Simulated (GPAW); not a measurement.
# Cost against accuracy in the optics of GaN, part 2 of 2

How far do the settings move the optical read-outs of GaN?

GPAW 26.7.0; DFT, LDA, plane-wave PAW (GPAW data sets), scalar-relativistic, RPA, optical limit.

So far, electronic dielectric constant ε∞, mean over x, y and z (by symmetry where fewer were run): step 4 (dielectric function, RPA) 5.89.

### 8. Scissors of 1.6 eV

df.py reads:

```python
from gpaw.response.df import DielectricFunction

df = DielectricFunction('full.gpw', frequencies={'type': 'nonlinear', 'domega0': 0.03, 'omega2': 8},
                        ecut=50,
                        eta=0.15,
                        nbands=24,
                        eshift=1.6,
                        txt='df.txt')
for direction in ['x']:
    df.get_dielectric_function(xc='RPA', direction=direction, filename=f'df_{direction}.csv')
```

The run is started by

```sh
$ OMP_NUM_THREADS=1 python df.py
```

Numbers of over 12 decimals in the logs are rounded to 6 here.

What it wrote:

```text
Using integrator: PointIntegrator
NonLinearFrequencyDescriptor(from 0.000 to 65.392 eV, 498 points)
Nonperiodic BCs:  [False False False]
Using integrator: PointIntegrator
NonLinearFrequencyDescriptor(from 0.000 to 65.392 eV, 498 points)
Nonperiodic BCs:  [False False False]

Calculating chi0 body with:
    Ground state adapter containing:
    Number of spins: 1
    Number of kpoints: 2197
    Number of irreducible kpoints: 84
    Number of completely occupied states: 4
    Number of partially occupied states: 4

    Linear response parametrization:
    q_c: [0.0, 0.0, 0.0]
[...]
Calculating chi0 optical extensions with:
    Ground state adapter containing:
    Number of spins: 1
    Number of kpoints: 2197
    Number of irreducible kpoints: 84
    Number of completely occupied states: 4
    Number of partially occupied states: 4

    Linear response parametrization:
    Number of frequency points: 498
    Planewave cutoff: 50.0
    Number of bands: 24
    Number of planewaves: 15
    Broadening (eta): 0.15
Integrating chi0 head and wings.

Symmetries of q_c:
    Direct symmetries (Uq -> q): 24
    Indirect symmetries (TUq -> q): 24
In total 48 allowed symmetries.

84 groups of equivalent kpoints. 96.176604% reduction.

Integral kind: spectral function wings
```

The job ended after 4.8 s (1 thread of Arm Neoverse V1, shared host; peak memory 0.2 GiB).

This step gave:

* electronic dielectric constant ε∞, mean over x, y and z (by symmetry where fewer were run): 4.906
* main peak of Im epsilon, first axis: 8.695 eV

The Im ε has structure finer than the step of the table below, so its rows give means over 0.5 eV, whole bins alone (the curve runs from 0 to 14.0 eV). Peaks (eV: height): base run 3.59: 2.68, 5.47: 4.91, 6.07: 7.47, 7.10: 8.04, 9.02: 5.67, 11.71: 5.31; scissors of 1.6 eV 5.22: 2.66, 7.67: 7.46, 8.70: 8.05, 10.66: 5.71, 13.34: 5.32.

The runs together. Im ε against photon energy; means over each step:

```tsv
photon energy (eV)	base run	scissors of 1.6 eV
0.5	0.0326	0.0103
1.0	0.0868	0.0218
1.5	0.397	0.0360
2.0	0.658	0.0565
2.5	1.58	0.0959
3.0	1.46	0.285
3.5	2.27	0.669
4.0	1.88	1.46
4.5	2.82	1.47
5.0	3.22	2.08
5.5	4.46	2.03
6.0	6.61	2.59
6.5	7.15	3.06
7.0	7.85	4.37
7.5	6.78	6.09
8.0	5.30	6.95
8.5	3.44	7.90
9.0	5.44	6.93
9.5	5.52	5.93
10.0	4.66	3.39
10.5	3.97	5.18
11.0	4.49	5.52
11.5	5.09	4.95
12.0	4.99	4.03
12.5	3.62	4.35
13.0	3.07	5.02
13.5	2.21	5.13
```

ε∞ goes from 5.89 to 4.91 and the main peak goes from 7.10 to 8.70 eV, at about the same cost with the bands' step included (this step alone took 4.8 s, against 4.8 s).

### 9. Scissors of 2 eV

Changes to df.py since step 8:

```diff
@@ -6,3 +6,3 @@
                         nbands=24,
-                        eshift=1.6,
+                        eshift=2.0,
                         txt='df.txt')
```

The run is started by

```sh
$ OMP_NUM_THREADS=1 python df.py
```

What it wrote:

```text
Using integrator: PointIntegrator
NonLinearFrequencyDescriptor(from 0.000 to 65.392 eV, 498 points)
Nonperiodic BCs:  [False False False]
Using integrator: PointIntegrator
NonLinearFrequencyDescriptor(from 0.000 to 65.392 eV, 498 points)
Nonperiodic BCs:  [False False False]

Calculating chi0 body with:
    Ground state adapter containing:
    Number of spins: 1
    Number of kpoints: 2197
    Number of irreducible kpoints: 84
    Number of completely occupied states: 4
    Number of partially occupied states: 4

    Linear response parametrization:
    q_c: [0.0, 0.0, 0.0]
[...]
Calculating chi0 optical extensions with:
    Ground state adapter containing:
    Number of spins: 1
    Number of kpoints: 2197
    Number of irreducible kpoints: 84
    Number of completely occupied states: 4
    Number of partially occupied states: 4

    Linear response parametrization:
    Number of frequency points: 498
    Planewave cutoff: 50.0
    Number of bands: 24
    Number of planewaves: 15
    Broadening (eta): 0.15
Integrating chi0 head and wings.

Symmetries of q_c:
    Direct symmetries (Uq -> q): 24
    Indirect symmetries (TUq -> q): 24
In total 48 allowed symmetries.

84 groups of equivalent kpoints. 96.176604% reduction.

Integral kind: spectral function wings
```

It took 4.7 s on 1 thread; peak memory 0.2 GiB.

Read-outs, printed or worked out from the files:

- electronic dielectric constant ε∞, mean over x, y and z (by symmetry where fewer were run): 4.728
- main peak of Im epsilon, first axis: 9.093 eV

The runs together. Table of Im ε by photon energy; read off at these points:

```tsv
photon energy (eV)	base run	scissors of 2 eV
0.00	0	0
0.50	0.0319	0.00848
1.00	0.0827	0.0177
1.50	0.312	0.0285
2.00	0.509	0.0427
2.50	1.79	0.0644
3.00	1.53	0.108
3.50	2.52	0.334
4.00	1.95	0.528
4.50	3.07	1.80
5.00	2.95	1.53
5.50	4.77	2.52
6.00	7.30	1.95
6.07	7.47	1.75
6.50	7.11	3.08
7.00	7.90	2.97
7.10	8.04	3.18
7.50	6.46	4.76
8.00	5.40	7.27
8.50	2.99	7.12
9.00	5.64	7.90
9.09	5.66	8.03
9.50	5.59	6.51
10.00	4.38	5.42
10.50	3.81	3.01
11.00	4.41	5.65
11.50	4.99	5.60
11.71	5.31	5.60
12.00	4.98	4.42
12.50	3.47	3.83
13.00	3.03	4.41
13.50	2.14	5.02
```

ε∞ goes from 5.89 to 4.73 and the main peak goes from 7.10 to 9.09 eV, at about the same cost with the bands' step included (this step alone took 4.7 s, against 4.8 s).

### 10. The ladder

Times include the step that made the bands; memory is that of the last step alone.

Times are for 1 thread of Arm Neoverse V1, shared host. The runs compared:

```tsv
no.	run	electronic dielectric constant ε∞, mean over x, y and z (by symmetry where fewer were run)	main peak of Im epsilon, first axis (eV)	time	memory (GiB)
1	dielectric function, RPA	5.895	7.097	34 s	0.2
2	scissors of 0.4 eV	5.589	7.494	34 s	0.2
3	scissors of 0.8 eV	5.330	7.899	34 s	0.2
4	scissors of 1.2 eV	5.104	8.304	34 s	0.2
5	scissors of 1.6 eV	4.906	8.695	34 s	0.2
6	scissors of 2 eV	4.728	9.093	34 s	0.2
```

### 11. Summary of results

```yaml
electronic_dielectric_constant_eps_infinity_mean_over_x_y_and_z_by_symmetry_where_fewer_were_run_rpa: 5.89
main_peak_of_im_epsilon_first_axis: 7.10 eV
```

In words: ε∞ moves most in “scissors of 2 eV” (-20 %), “scissors of 1.6 eV” (-17 %) and “scissors of 1.2 eV” (-13 %). On the mesh the gap is 1.74 eV and the least direct gap 1.74 eV. Across the runs of step 10 the electronic dielectric constant ε∞, mean over x, y and z (by symmetry where fewer were run) runs from 4.73 (scissors of 2 eV) to 5.89 (dielectric function, RPA). Excitons and phonon-assisted transitions are missing; LDA gaps are as a rule too small, which pulls the onset down and ε∞ up. The sum runs over mesh points, so small or evenly spaced maxima can still be ripples of the mesh.

[Machine, clock and banner lines and Python warnings are left out of the logs.]

[Logs are printed without paths, hosts, clocks, repeated set-up lines and the standing remarks that a program may print on its own settings, such as how far it seeks lower states.]

[Hosts, paths, dates, database ids (printed as entryN), source tags and the programs' standing remarks are cut or masked in the printed files.]
